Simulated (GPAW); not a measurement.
## Core-hole calculation of the Zr L₃ edge in ZrIr (Pm-3m)

What does one-electron theory with a core hole give for the Zr L₃ edge of ZrIr (Pm-3m)?

Method: X-ray absorption from dipole matrix elements to empty bands, plane-wave PAW LDA, without spin-orbit coupling, in GPAW 26.7.0.

### Step 1. Set-up

It takes space group Pm-3m (No. 221, cubic). The conventional cell has a = 3.318 Å, b = 3.318 Å, c = 3.318 Å, α = 90.00°, β = 90.00°, γ = 90.00°. Ir has 8 Zr at 2.87 Å nearest. Zr has 8 Ir at 2.87 Å nearest. Farther neighbours are not listed.

As a file:

```xyz
2
Lattice="3.3180 0.0000 0.0000 0.0000 3.3180 0.0000 0.0000 0.0000 3.3180" Properties=species:S:1:pos:R:3 pbc="T T T"
Ir    0.0000    0.0000    0.0000
Zr    1.6590    1.6590    1.6590
```

### Step 2. Ground state of the crystal

A plain self-consistent run shows whether there is a gap, which decides the set-up of the core-hole run.

The input, scf.py:

```python
import numpy as np
from ase import Atoms
from ase.parallel import parprint, paropen
from gpaw import GPAW, PW, FermiDirac, Mixer, MixerDif, setup_paths
from gpaw.test import gen
setup_paths.insert(0, '.')
gen('Zr', name='nch2p', xcname='LDA', corehole=(2, 1, 0), write_xml=True)
from gpaw.mpi import world
world.barrier()

atoms = Atoms('IrZr',
    cell=[[3.318, 0, 0],
     [0, 3.318, 0],
     [0, 0, 3.318]],
    scaled_positions=[[0, 0, 0],
     [0.5, 0.5, 0.5]],
    pbc=True)
atoms.calc = calc = GPAW(legacy_gpaw=True, mode=PW(430, force_complex_dtype=True), xc='LDA', setups={1: 'nch2p'},
    kpts={'size': (8, 8, 8), 'gamma': True}, occupations=FermiDirac(0.05),
    charge=0, mixer=Mixer(0.1, 5, 50), maxiter=150,
    convergence={'density': 0.0001, 'eigenstates': 1e-6}, txt='scf.txt')
energy = atoms.get_potential_energy() + calc.get_reference_energy()
ef = calc.get_fermi_level()
out = dict(energy=energy, fermi=ef, forces=atoms.get_forces().tolist())
parprint(f'all-electron energy {energy:.4f} eV, Fermi level {ef:.4f} eV')
ev = np.array([[calc.get_eigenvalues(k, s) for k in range(len(calc.get_ibz_k_points()))] for s in range(calc.get_number_of_spins())])
out['homo'], out['lumo'], out['counts'] = ev[ev < ef].max(), ev[ev > ef].min(), sorted(set((ev < ef).sum((0, 2)).tolist()))
out['filled'] = (ev[:, 0] < ef).sum(1).tolist()
import json
with paropen('out.json', 'w') as f:
    json.dump(out, f)
```

Started as:

```sh
$ OMP_NUM_THREADS=1 mpirun -n 4 gpaw python scf.py
```

Numbers of over 12 decimals in the logs are rounded to 6 here.

The log of the run:

```text
Input parameters:
  convergence: {density: 0.0001,
                eigenstates: 1e-06}
  kpts: {gamma: True,
         size: (8, 8, 8)}
  maxiter: 150
  mixer: {backend: pulay,
          beta: 0.1,
          method: separate,
          nmaxold: 5,
          weight: 50}
  mode: {ecut: 430.0,
         force_complex_dtype: True,
         name: pw}
  occupations: {fixmagmom: False,
                name: fermi-dirac,
                width: 0.05}
  setups: {1: nch2p}

Initialize ...

[... PAW data sets ...]

Reference energy: -581998.800657  # eV

Spin-paired calculation

[... convergence settings ...]
Symmetries present (total): 48
  [... symmetry matrices ...]

512 k-points: 8 x 8 x 8 Monkhorst-Pack grid + [1/16,1/16,1/16]
35 k-points in the irreducible part of the Brillouin zone
       k-points in crystal coordinates                weights
   0:     0.00000000    0.00000000    0.00000000          1/512
   1:     0.12500000    0.00000000    0.00000000          6/512
   2:     0.12500000    0.12500000    0.00000000         12/512
   3:     0.12500000    0.12500000    0.12500000          8/512
   4:     0.25000000    0.00000000    0.00000000          6/512
   5:     0.25000000    0.12500000    0.00000000         24/512
   6:     0.25000000    0.12500000    0.12500000         24/512
   7:     0.25000000    0.25000000    0.00000000         12/512
   8:     0.25000000    0.25000000    0.12500000         24/512
   9:     0.25000000    0.25000000    0.25000000          8/512
          ...
  34:     0.50000000    0.50000000    0.50000000          1/512

Wave functions: Plane wave expansion
  Cutoff energy: 430.000 eV
  Number of coefficients (min, max): 716, 756
  Pulay-stress correction: 0.000000 eV/Ang^3 (de/decut=0.000000)
  Using FFTW library
  Wavefunction extrapolation:
    Improved wavefunction reuse through dual PAW basis

Occupation numbers: Fermi-Dirac:
  width: 0.0500  # eV

Eigensolver
   Davidson(niter=2)

Densities:
  Coarse grid: 16*16*16 grid
  Fine grid: 32*32*32 grid
  Total Charge: 0.000000

Density mixing:
  Method: separate
  Backend: pulay
  Linear mixing parameter: 0.1
  old densities: 5
  Width of damping distribution: 1.1
  Damping of long wavelength oscillations: 50

[... Hamiltonian set-up ...]
Number of atoms: 2
Number of atomic orbitals: 25
Number of bands in calculation: 21
Number of valence electrons: 27
Bands to converge: occupied

... initialized

Initializing position-dependent things.

Density initialized from atomic densities
Creating initial wave functions:
  21 bands from LCAO basis set

Positions:
   0 Ir     0.000000    0.000000    0.000000    ( 0.0000,  0.0000,  0.0000)
   1 Zr     1.659000    1.659000    1.659000    ( 0.0000,  0.0000,  0.0000)

Unit cell:
           periodic     x           y           z      points  spacing
  1. axis:    yes    3.318000    0.000000    0.000000    16     0.2074
  2. axis:    yes    0.000000    3.318000    0.000000    16     0.2074
  3. axis:    yes    0.000000    0.000000    3.318000    16     0.2074

  Lengths:   3.318000   3.318000   3.318000
  Angles:   90.000000  90.000000  90.000000

Effective grid spacing dv^(1/3) = 0.2074

iter:   1   -20.816588
iter:   2   -20.684436   -1.15  -1.41
iter:   3   -20.612860   -2.17  -1.48
iter:   4   -20.470299   -1.75  -1.54
iter:   5   -20.477929   -2.76  -1.97
iter:   6   -20.484242   -3.14  -2.27
iter:   7   -20.484082c  -4.13  -3.29
iter:   8   -20.484233c  -4.16  -3.18
iter:   9   -20.484143c  -4.95  -3.19
iter:  10   -20.484143c  -6.12c -4.22c

Converged after 10 iterations.

Dipole moment: (-0.000000, -0.000000, -0.000000) |e|*Ang

Energy contributions relative to reference atoms: (reference = -581998.800657)

Kinetic:         +0.718259
Potential:       -2.694361
External:        +0.000000
XC:             -18.509772
Entropy (-ST):   -0.012960
Local:           +0.008211
SIC:             +0.000000
--------------------------
Free energy:    -20.490623
Extrapolated:   -20.484143

Showing only first 2 kpts
 Kpt  Band  Eigenvalues  Occupancy
  0    11      9.25157    2.00000
  0    12      9.25157    2.00000
  0    13     12.88036    0.00000
  0    14     12.88036    0.00000

  1    11      9.21869    2.00000
  1    12      9.33469    2.00000
  1    13     12.54030    0.00000
  1    14     12.98974    0.00000

Fermi level: 11.58161

No gap
No difference between direct/indirect transitions

Forces in eV/Ang:
  0 Ir    0.00000    0.00000    0.00000
  1 Zr    0.00000    0.00000    0.00000
Scalar-relativistic atomic LDA calculation for Zr (Zirconium, Z=40)
Core hole in 2p state (2p occupation: 6.0)
750 radial gridpoints.
|------------------------------------------------|
|------------------------------------------------|
[... the atom generator's iteration count ...]

Energy contributions:
-------------------------
Kinetic:    +3692.184684
XC:          -109.895672
Potential:  -7175.878938
-------------------------
Total:      -3593.589926

state      eigenvalue         ekin         rmax
-----------------------------------------------
1s^2.0 :  -653.661707   829.420089        0.024
2s^2.0 :   -90.610504   166.395580        0.137
2p^6.0 :   -80.908895   160.899875        0.109
3s^2.0 :   -14.826304    42.796876        0.409
3p^6.0 :   -11.658983    39.519476        0.402
3d^10.0:    -6.429220    34.321747        0.347
4s^2.0 :    -2.002506     9.091316        1.075
4p^6.0 :    -1.194731     7.176022        1.177
4d^2.0 :    -0.137296     2.906499        1.609
5s^2.0 :    -0.168580     1.087128        3.117
5p^0.0 :    -0.056877     0.560356        4.132
-----------------------------------------------
(units: Bohr and Hartree)

Generating PAW setup
Kinetic energy of the core from tauc = 3686.888234
Cutoffs:
rc(s)=2.500
rc(p)=2.520
rc(d)=2.350
rc(vbar)=2.400
rc(comp)=2.370
rc(nct)=2.520

Kinetic energy of the core states: 3622.958664
Charge: 0.0
Core electrons: 28.0
Valence electrons: 12.0
Pseudo-core charge: 0.001348
Shape function alpha=1.780
Pseudo-electron charge 7.301481
state    eigenvalue         norm
--------------------------------
4s(2) :    -2.002506     0.557300
5s(2) :    -0.168580     0.971584
4p(6) :    -1.194731     0.435762
5p(0) :    -0.056877     0.975807
4d(2) :    -0.137296     0.813898
*d    :     0.862704
--------------------------------

Diagonalizing with gridspacing h=0.050

state   all-electron     PAW
-------------------------------
4s:      -2.002506    -2.003001
4p:      -1.194731    -1.195441
4d:      -0.137296    -0.137746
*f:                    0.063130
-------------------------------
all-electron energy -582019.2848 eV, Fermi level 11.5816 eV
```

The job ended after 3.7 s (4 MPI ranks of Intel Xeon 6975P-C (Granite Rapids), shared host; peak memory 0.17 GiB).

The mesh shows no gap, so the system is treated as a metal and the core electron is put at the Fermi level (neutral cell).

### Step 3. Spectrum without a core hole, Zr atom 2

Without a hole the spectrum is the empty density of states of the right symmetry on the absorber, weighted by matrix elements. It needs only the small cell and serves as the baseline. The data set with a hole of occupation 0 only carries the core orbital.

The absorber has 8 Ir at 2.87 Å and 6 Zr at 3.32 Å (cube and octahedron, as in bcc, site symmetry m-3m).

The input, xas.py:

```python
import numpy as np
from ase import Atoms
from ase.parallel import parprint, paropen
from gpaw import GPAW, PW, FermiDirac, Mixer, MixerDif, setup_paths
from gpaw.test import gen
setup_paths.insert(0, '.')
gen('Zr', name='nch2p', xcname='LDA', corehole=(2, 1, 0), write_xml=True)
from gpaw.mpi import world
world.barrier()

atoms = Atoms('IrZr',
    cell=[[3.318, 0, 0],
     [0, 3.318, 0],
     [0, 0, 3.318]],
    scaled_positions=[[0, 0, 0],
     [0.5, 0.5, 0.5]],
    pbc=True)
atoms.calc = calc = GPAW(legacy_gpaw=True, mode=PW(430, force_complex_dtype=True), xc='LDA', setups={1: 'nch2p'},
    kpts={'size': (10, 10, 10), 'gamma': True}, occupations=FermiDirac(0.1),
    charge=0, mixer=Mixer(0.1, 5, 50), maxiter=150,
    convergence={'density': 0.0001, 'eigenstates': 1e-6}, txt='scf.txt')
energy = atoms.get_potential_energy() + calc.get_reference_energy()
ef = calc.get_fermi_level()
out = dict(energy=energy, fermi=ef, forces=atoms.get_forces().tolist())
parprint(f'all-electron energy {energy:.4f} eV, Fermi level {ef:.4f} eV')
ev = np.array([[calc.get_eigenvalues(k, s) for k in range(len(calc.get_ibz_k_points()))] for s in range(calc.get_number_of_spins())])
out['homo'], out['lumo'], out['counts'] = ev[ev < ef].max(), ev[ev > ef].min(), sorted(set((ev < ef).sum((0, 2)).tolist()))
out['filled'] = (ev[:, 0] < ef).sum(1).tolist()

from ase.units import Ha
from gpaw.xas import dipole_matrix_elements
nb = int(calc.get_number_of_electrons() / 2) + 35
top = nb
nscf = calc.fixed_density(kpts={'size': (8, 8, 8), 'gamma': True},
    convergence={'eigenstates': 1.0}, txt='nscf.txt')
nscf.diagonalize_full_hamiltonian(nbands=nb)
cell = atoms.cell.array
ops = [cell.T @ U.T @ np.linalg.inv(cell.T) for U in nscf.wfs.kd.symmetry.op_scc]
E = np.arange(-25, 34, 0.1)
fwhm = np.interp(E, [4, 25], [1.57, 3.5])
Y, X, zero, highest = 0, 0, 1e9, 1e9
for spin in range(nscf.get_number_of_spins()):
    wfs = nscf.wfs
    mine = wfs.bd.get_slice()  # this rank's bands
    A = dipole_matrix_elements(wfs.setups[1])
    eps = np.zeros((wfs.kd.nibzkpts, nb))
    d = np.zeros((3, A.shape[1], wfs.kd.nibzkpts, nb), complex)
    for kpt in wfs.kpt_u:
        if kpt.s == spin and 1 in kpt.P_ani:
            eps[kpt.k, mine] = kpt.eps_n * Ha
            d[:, :, kpt.k, mine] = (kpt.weight * wfs.nspins / 2) ** 0.5 * np.inner(A, kpt.P_ani[1])
    world.sum(eps)
    world.sum(d)
    T = np.einsum('amkn,bmkn->abkn', d, d.conj()).real
    T = sum(np.einsum('ai,ijkn,bj->abkn', R, T, R) for R in ops) / len(ops)
    empty = eps > ef
    zero, highest = min(zero, eps[empty].min()), min(highest, eps[:, top - 1].min())
    lines = [(eps, T, empty)] if spin == 0 else lines + [(eps, T, empty)]
for eps, T, empty in lines:
    f = np.einsum('aakn->akn', T).reshape(3, -1)
    x = eps.ravel() - zero
    w = np.interp(x, E, fwhm) / 2.35482
    g = np.exp(-0.5 * ((E[:, None] - x) / w) ** 2) / (w * (2 * np.pi) ** 0.5)
    Y = Y + (f * empty.ravel()) @ g.T
    X = X + (f * ~empty.ravel()) @ g.T
out.update(E=E.round(2).tolist(), xas=Y.tolist(), xes=X.tolist(), zero=zero, valid=highest - zero, nk=len(eps), nb=nb)
for i in range(0, len(E), 10):
    parprint(f'{E[i]:7.2f}', *(f'{v:10.3e}' for v in Y[:, i]))
import json
with paropen('out.json', 'w') as f:
    json.dump(out, f)
```

Started as:

```sh
$ OMP_NUM_THREADS=1 mpirun -n 4 gpaw python xas.py
```

The log of the run:

```text
Input parameters:
  convergence: {density: 0.0001,
                eigenstates: 1e-06}
  kpts: {gamma: True,
         size: (10, 10, 10)}
  maxiter: 150
  mixer: {backend: pulay,
          beta: 0.1,
          method: separate,
          nmaxold: 5,
          weight: 50}
  mode: {ecut: 430.0,
         force_complex_dtype: True,
         name: pw}
  occupations: {fixmagmom: False,
                name: fermi-dirac,
[...]
*d    :     0.862704
--------------------------------

Diagonalizing with gridspacing h=0.050

state   all-electron     PAW
-------------------------------
4s:      -2.002506    -2.003001
4p:      -1.194731    -1.195441
4d:      -0.137296    -0.137746
*f:                    0.063130
-------------------------------
all-electron energy -582019.2632 eV, Fermi level 11.5855 eV
[...]
32.00  1.203e-05  1.203e-05  1.203e-05
  33.00  1.097e-05  1.097e-05  1.097e-05
[key lines of the parts left out:]
Converged after 14 iterations.
Dipole moment: (-0.000000, -0.000000, -0.000000) |e|*Ang
Free energy:    -20.493619
Fermi level: 11.58553
```

Run time: 12 s. Hardware: 4 MPI ranks; peak memory 0.25 GiB; 49 s of CPU time.

The Zr L₃ spectrum, Zr atom 2, no core hole (energy from the lowest empty level; intensity scaled to a mean of 1 over the first 20 eV):

```
E (eV)  intensity
  -2.0       0.00
  -1.5       0.02
  -1.0       0.12
  -0.5       0.42
   0.0       1.00
   0.5       1.68
   1.0       2.14
   1.5       2.15
   2.0       1.91
   2.5       1.84
   3.0       2.13
   3.5       2.42
   4.0       2.32
   4.5       1.88
   5.0       1.43
   5.5       1.11
   6.0       0.90
   6.5       0.77
   7.0       0.69
   7.5       0.67
   8.0       0.68
   8.5       0.68
   9.0       0.66
   9.5       0.64
  10.0       0.65
  10.5       0.69
  11.0       0.75
  11.5       0.79
  12.0       0.79
  12.5       0.75
  13.0       0.68
  13.5       0.62
  14.0       0.56
  14.5       0.51
  15.0       0.47
  15.5       0.45
  16.0       0.44
  16.5       0.47
  17.0       0.52
  17.5       0.59
  18.0       0.66
  18.5       0.68
  19.0       0.67
  19.5       0.61
  20.0       0.55
  20.5       0.51
  21.0       0.49
  21.5       0.49
  22.0       0.49
  22.5       0.50
  23.0       0.50
  23.5       0.50
  24.0       0.50
  24.5       0.52
  25.0       0.54
  25.5       0.57
  26.0       0.58
  26.5       0.58
  27.0       0.57
  27.5       0.55
  28.0       0.54
  28.5       0.54
  29.0       0.55
  29.5       0.57
  30.0       0.60
  30.5       0.61
  31.0       0.61
  31.5       0.60
  32.0       0.58
```

Main maxima below 30 eV (height): 1.2 eV (2.20), 3.6 eV (2.45), 11.8 eV (0.80) and 18.6 eV (0.69). At an L edge the dipole rule selects empty d (and weakly s) states on the absorber, and the strong line at the onset measures the empty part of its d band.

The same matrix elements for filled bands give the Zr L₃ emission of Zr atom 2 (ground-state approximation; energy from the lowest empty level, largest value 1):

```csv
E (eV),emission
-24.00,0.00
-23.25,0.00
-22.50,0.00
-21.75,0.00
-21.00,0.00
-20.25,0.00
-19.50,0.00
-18.75,0.00
-18.00,0.00
-17.25,0.00
-16.50,0.00
-15.75,0.00
-15.00,0.00
-14.25,0.00
-13.50,0.00
-12.75,0.00
-12.00,0.00
-11.25,0.00
-10.50,0.00
-9.75,0.00
-9.00,0.00
-8.25,0.01
-7.50,0.02
-6.75,0.06
-6.00,0.20
-5.25,0.46
-4.50,0.75
-3.75,0.97
-3.00,0.96
-2.25,0.69
-1.50,0.47
-0.75,0.44
0.00,0.29
0.75,0.08
1.50,0.01
2.25,0.00
3.00,0.00
```

Emission maxima: -3.4 eV (1.00).

### Step 4. Reference energy of the supercell

The photon energy needs a difference of total energies, so the cell and mesh of the coming hole run are first run without a hole.

scf.py: that of step 2 with these lines changed.

```diff
@@ -10,11 +10,17 @@
 
-atoms = Atoms('IrZr',
-    cell=[[3.318, 0, 0],
-     [0, 3.318, 0],
-     [0, 0, 3.318]],
+atoms = Atoms('Ir4Zr4',
+    cell=[[3.318, 3.318, 3.318],
+     [-3.318, 3.318, -3.318],
+     [-3.318, -3.318, 3.318]],
     scaled_positions=[[0, 0, 0],
-     [0.5, 0.5, 0.5]],
+     [0, 0.5, 0.5],
+     [0.5, 0, 0.5],
+     [0.5, 0.5, 0],
+     [0.5, 0, 0],
+     [0.5, 0.5, 0.5],
+     [0, 0, 0.5],
+     [0, 0.5, 0]],
     pbc=True)
-atoms.calc = calc = GPAW(legacy_gpaw=True, mode=PW(430, force_complex_dtype=True), xc='LDA', setups={1: 'nch2p'},
-    kpts={'size': (8, 8, 8), 'gamma': True}, occupations=FermiDirac(0.05),
+atoms.calc = calc = GPAW(legacy_gpaw=True, mode=PW(430, force_complex_dtype=True), xc='LDA', setups={4: 'nch2p'},
+    kpts={'size': (5, 5, 5), 'gamma': True}, occupations=FermiDirac(0.1),
     charge=0, mixer=Mixer(0.1, 5, 50), maxiter=150,
```

Started as:

```sh
$ OMP_NUM_THREADS=1 mpirun -n 4 gpaw python scf.py
```

The log of the run:

```text
Input parameters:
  convergence: {density: 0.0001,
                eigenstates: 1e-06}
  kpts: {gamma: True,
         size: (5, 5, 5)}
  maxiter: 150
  mixer: {backend: pulay,
          beta: 0.1,
          method: separate,
          nmaxold: 5,
          weight: 50}
  mode: {ecut: 430.0,
         force_complex_dtype: True,
         name: pw}
  occupations: {fixmagmom: False,
                name: fermi-dirac,
[...]
5s(2) :    -0.168580     0.971584
4p(6) :    -1.194731     0.435762
5p(0) :    -0.056877     0.975807
4d(2) :    -0.137296     0.813898
*d    :     0.862704
--------------------------------

Diagonalizing with gridspacing h=0.050

state   all-electron     PAW
-------------------------------
4s:      -2.002506    -2.003001
4p:      -1.194731    -1.195441
4d:      -0.137296    -0.137746
*f:                    0.063130
-------------------------------
all-electron energy -2328077.0664 eV, Fermi level 11.5596 eV
[key lines of the parts left out:]
Converged after 15 iterations.
Dipole moment: (0.000000, -0.000000, -0.000000) |e|*Ang
Free energy:    -81.980013
Fermi level: 11.55963
```

Elapsed: 20 s, on 4 MPI ranks; peak memory 0.26 GiB; 77 s of CPU time.

Reference energy: -2328077.066 eV with the cores included.

(Part 1 of 2 ends here.)

[Banner, clock and machine lines of the logs are left out without a mark of their own.]

[Logs are printed without paths, hosts, clocks, repeated set-up lines and the standing remarks that a program may print on its own settings, such as how far it seeks lower states.]

[Hosts, paths, dates, database ids (printed as entryN), source tags and the programs' standing remarks are cut or masked in the printed files.]

[Lists of maxima count a maximum above −3 eV only where it reaches 4 % of the highest in the window and stands out from its surroundings by 2 % of it (1.5 % where it reaches 55 %); shoulders and weaker maxima are passed over, and of the rest the first, up to two pre-edge ones and the few strongest are named.]
